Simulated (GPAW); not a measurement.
**Energy-loss spectra of PbSe (Clausthalite) at finite momentum**

What would EELS show for PbSe (Clausthalite) at finite q?

Main program and level: GPAW 26.7.0; DFT, LDA, plane-wave PAW (GPAW data sets), scalar-relativistic, RPA, finite momentum transfer.

## (1) Starting point

It takes space group Fm-3m (No. 225, cubic). Conventional cell: a = 6.121 Å, b = 6.121 Å, c = 6.121 Å, α = 90.00°, β = 90.00°, γ = 90.00°. Pb has 6 Se at 3.06 Å nearest. Nearest to Se lie 6 Pb at 3.06 Å. Farther neighbours and most contacts between anions are not listed.

Coordinates:

```
Pb Se
1.0
     0.00000    3.06065    3.06065
     3.06065    0.00000    3.06065
     3.06065    3.06065    0.00000
Pb Se
1 1
Direct
  0.00000 0.00000 0.00000
  0.50000 0.50000 0.50000
```

## (2) Ground state

First the ground state: is it a metal or has it a gap?

This step: DFT, LDA, plane-wave PAW (GPAW data sets), scalar-relativistic, ground state (GPAW 26.7.0).

gs.py

```python
from ase import Atoms
from ase.dft.bandgap import bandgap
from gpaw import GPAW, PW, FermiDirac

atoms = Atoms(['Pb', 'Se'],
              cell=[[0.000000000000, 3.060650000000, 3.060650000000],
                    [3.060650000000, 0.000000000000, 3.060650000000],
                    [3.060650000000, 3.060650000000, 0.000000000000]],
              scaled_positions=[[0.000000000000, 0.000000000000, 0.000000000000],
                                [0.500000000000, 0.500000000000, 0.500000000000]],
              pbc=[True, True, True])
atoms.calc = GPAW(mode=PW(450), xc='LDA', kpts={'size': (6, 6, 6), 'gamma': True},
                  occupations=FermiDirac(0.05), maxiter=150, txt='gs.txt')
print('energy (eV)', atoms.get_potential_energy())
print('Fermi level (eV)', atoms.calc.get_fermi_level())
print('valence electrons', atoms.calc.get_number_of_electrons())
print('gap (eV)', bandgap(atoms.calc, output=None)[0])
print('direct gap (eV)', bandgap(atoms.calc, direct=True, output=None)[0])
atoms.calc.write('gs.gpw')
```

The run is started by

```bash
$ OMP_NUM_THREADS=1 python gs.py
```

Numbers of over 12 decimals in the logs are rounded to 6 here.

The program printed:

```text
__  _  _
 | _ |_)|_||  |
 |__||  | ||/\| - 26.7.0

Versions:
  Python: 3.12.14
  ASE:    3.29.0
  Numpy:  2.5.5
  Scipy:  1.18.1
  Libxc:  7.0.0

Input parameters:
  mode=PW(ecut=450.000000),
  kpts=MonkhorstPack(size=(6, 6, 6), gamma=True),
  maxiter=150,
  occupations=Occupations(name='fermi-dirac', width=0.05, fixmagmom=False),
  xc=XC(name='LDA')

Diagonalizing LCAO Hamiltonian
Converting LCAO to pw mode

[...]
|          2 |       -10.958 |     2.000 |
|          3 |       -10.958 |     2.000 |
[...]
|         11 |        10.340 |     0.000 |
|         12 |        10.340 |     0.000 |

Gap: 0.146 eV
Transition (v -> c):
  (s=0, k=15, n=9, [0.50, 0.50, 0.50]) -> (s=0, k=15, n=10, [0.50, 0.50, 0.50])
No difference between direct/indirect transitions

--- standard output ---
energy (eV) -9.672970
Fermi level (eV) 5.842060
valence electrons 20.0
gap (eV) 0.145982
direct gap (eV) 0.145982
[key lines of the parts left out:]
Converged in 9 steps
Free energy:      -9.673866
dipole moment: (-25.972179, -25.972179, -25.972179)  # |e|*Ang
```

Elapsed: 11 s, on 1 thread of Intel Xeon Platinum 8175M at 2.50GHz (Skylake/Cascade Lake), shared host; peak memory 0.14 GiB.

Read-outs, printed or worked out from the files:

```
energy       : -9.673 eV
Fermi energy : 5.842 eV
electrons    : 20
```

The gap, 0.15 eV, is so small that the occupations stay smeared.

## (3) Bands for the response

The response needs many more empty bands than the density does.

This step: DFT, LDA, plane-wave PAW (GPAW data sets), scalar-relativistic, bands at fixed density (GPAW 26.7.0).

nscf.py

```python
from ase.dft.bandgap import bandgap
from gpaw import GPAW, FermiDirac

calc = GPAW('gs.gpw').fixed_density(kpts={'size': (16, 16, 16), 'gamma': True}, nbands=45, convergence={'bands': 39},
                                    occupations=FermiDirac(0.05), txt='nscf.txt')
print('gap (eV)', bandgap(calc, output=None)[0])
print('direct gap (eV)', bandgap(calc, direct=True, output=None)[0])
print('top band over the Fermi level (eV)', min(calc.get_eigenvalues(kpt=k)[38] for k in range(len(calc.get_ibz_k_points()))) - calc.get_fermi_level())
calc.write('full.gpw', mode='all')
```

The run is started by

```bash
$ OMP_NUM_THREADS=1 python nscf.py
```

The program printed:

```text
Diagonalizing LCAO Hamiltonian
Converting LCAO to pw mode
convergence criteria:
- Maximum integral of absolute [eigenst]ate change: 4e-08 eV^2 / valence electron
maximum number of iterations: 150

SCF iterations
|iter     |      energy | eigst |  dens |
|iter:   1||             | +3.62 |       |
|iter:   2||             | +2.24 |       |
|iter:   3||             | +1.36 |       |
[...]
|iter:  14||             | -6.48 |       |
|iter:  15||             | -7.01 |       |
|iter:  16||             | -7.49c|       |
SCF steps: 16
  __  _  _
 | _ |_)|_||  |
 |__||  | ||/\| - 26.7.0

Versions:
  Python: 3.12.14
  ASE:    3.29.0
  Numpy:  2.5.5
  Scipy:  1.18.1
  Libxc:  7.0.0

Input parameters:
  mode=PW(ecut=450.000000),
  convergence={'bands': 39},
  gpts=array([24, 24, 24]),
  kpts=MonkhorstPack(size=(16, 16, 16), gamma=True),
  maxiter=150,
  nbands=45,
  occupations=Occupations(name='fermi-dirac', width=0.05, fixmagmom=False),
  parallel={},
  xc=XC(name='LDA')

--- standard output ---
gap (eV) 0.145982
direct gap (eV) 0.145982
top band over the Fermi level (eV) 29.283702
```

Wall time 4.6 min (1 thread); peak memory 0.32 GiB.

## (4) Loss at finite momentum

The inverse dielectric function at finite momentum is what electrons and inelastic X-rays measure.

This step: DFT, LDA, plane-wave PAW (GPAW data sets), scalar-relativistic, RPA, finite momentum transfer (GPAW 26.7.0).

eels.py

```python
import numpy as np
from gpaw.response.df import DielectricFunction

df = DielectricFunction('full.gpw', frequencies={'type': 'nonlinear', 'domega0': 0.03, 'omega2': 8},
                        ecut=80,
                        eta=0.2,
                        nbands=39,
                        txt='df.txt')
for i, q_c in enumerate([[0.1250000000, 0.1250000000, 0.1250000000], [0.2500000000, 0.2500000000, 0.2500000000], [0.5000000000, 0.5000000000, 0.5000000000]]):
    df.get_eels_spectrum(xc='RPA', q_c=np.array(q_c), filename=f'eels_{i}.csv')
```

The run is started by

```bash
$ OMP_NUM_THREADS=1 python eels.py
```

The program printed:

```text
Using integrator: PointIntegrator
NonLinearFrequencyDescriptor(from 0.000 to 49.462 eV, 464 points)
Nonperiodic BCs:  [False False False]
Using integrator: PointIntegrator
NonLinearFrequencyDescriptor(from 0.000 to 49.462 eV, 464 points)
Nonperiodic BCs:  [False False False]
Using integrator: PointIntegrator

Calculating chi0 body with:
    Ground state adapter containing:
    Number of spins: 1
    Number of kpoints: 4096
    Number of irreducible kpoints: 145
    Number of completely occupied states: 9
    Number of partially occupied states: 11

    Linear response parametrization:
    q_c: [0.125, 0.125, 0.125]
    Number of frequency points: 464
    Planewave cutoff: 80.0
    Number of bands: 39
    Number of planewaves: 95
    Broadening (eta): 0.2

Integrating chi0 body.

Symmetries of q_c:
    Direct symmetries (Uq -> q): 6
    Indirect symmetries (TUq -> q): 0
In total 6 allowed symmetries.

816 groups of equivalent kpoints. 80.078125% reduction.

Integral kind: spectral function
```

Wall time 4.1 min (1 thread); peak memory 0.43 GiB.

This step gave:

```
centre of weight of the strongest loss peak in the window : 15.03 eV
```

The loss function −Im 1/ε(q,E) has structure finer than the step of the table below, so its rows give means over 1 eV, whole bins alone (the curve runs from 0 to 29.1 eV). Peaks (eV: height): q = 0.22 Å⁻¹ 15.1: 2.19, 21.5: 1.19; q = 0.44 Å⁻¹ 8.8: 0.779, 15.1: 1.69, 21.5: 1.30; q = 0.89 Å⁻¹ 9.2: 0.660, 22.3: 1.56.

The momentum lies along (0.58, 0.58, 0.58); shown as far as the bands summed reach, 29 eV. The loss function −Im 1/ε(q,E) by energy loss; means over each step:

| energy loss (eV) | q = 0.22 Å⁻¹ | q = 0.44 Å⁻¹ | q = 0.89 Å⁻¹ |
| --- | --- | --- | --- |
| 1 | 0.00743 | 0.00483 | 0.00219 |
| 2 | 0.0192 | 0.0167 | 0.00902 |
| 3 | 0.0325 | 0.0296 | 0.0202 |
| 4 | 0.0609 | 0.0420 | 0.0387 |
| 5 | 0.111 | 0.0708 | 0.0704 |
| 6 | 0.219 | 0.131 | 0.113 |
| 7 | 0.322 | 0.248 | 0.142 |
| 8 | 0.479 | 0.506 | 0.286 |
| 9 | 0.492 | 0.720 | 0.613 |
| 10 | 0.562 | 0.548 | 0.529 |
| 11 | 0.718 | 0.583 | 0.496 |
| 12 | 0.882 | 0.740 | 0.469 |
| 13 | 1.00 | 0.865 | 0.522 |
| 14 | 1.49 | 1.16 | 0.612 |
| 15 | 2.11 | 1.60 | 0.749 |
| 16 | 1.55 | 1.50 | 0.766 |
| 17 | 0.831 | 1.01 | 0.804 |
| 18 | 0.669 | 0.764 | 0.796 |
| 19 | 0.877 | 0.945 | 0.907 |
| 20 | 0.974 | 0.983 | 1.05 |
| 21 | 1.02 | 1.10 | 1.23 |
| 22 | 1.09 | 1.23 | 1.50 |
| 23 | 0.811 | 0.952 | 1.33 |
| 24 | 0.544 | 0.601 | 0.878 |
| 25 | 0.446 | 0.491 | 0.644 |
| 26 | 0.440 | 0.460 | 0.576 |
| 27 | 0.490 | 0.475 | 0.562 |
| 28 | 0.546 | 0.522 | 0.560 |

## (5) Results

| Property | Result |
| --- | --- |
| centre of weight of the strongest loss peak in the window (loss at finite momentum, q = 0.22 per Å) | 15.0 eV |

At q = 0.22 Å⁻¹ the loss function has distinct maxima near 15.0 eV, 19.8 eV, 21.4 eV and 28.4 eV. Heights and fine structure depend on the k-mesh and the broadening typed. Spin-orbit coupling is left out although heavy atoms are present. The window ends at 29 eV, and stronger loss can lie above it. 

[Machine, clock and banner lines and Python warnings are left out of the logs.]

[Logs are printed without paths, hosts, clocks, repeated set-up lines and the standing remarks that a program may print on its own settings, such as how far it seeks lower states.]

[Hosts, paths, dates, database ids (printed as entryN), source tags and the programs' standing remarks are cut or masked in the printed files.]
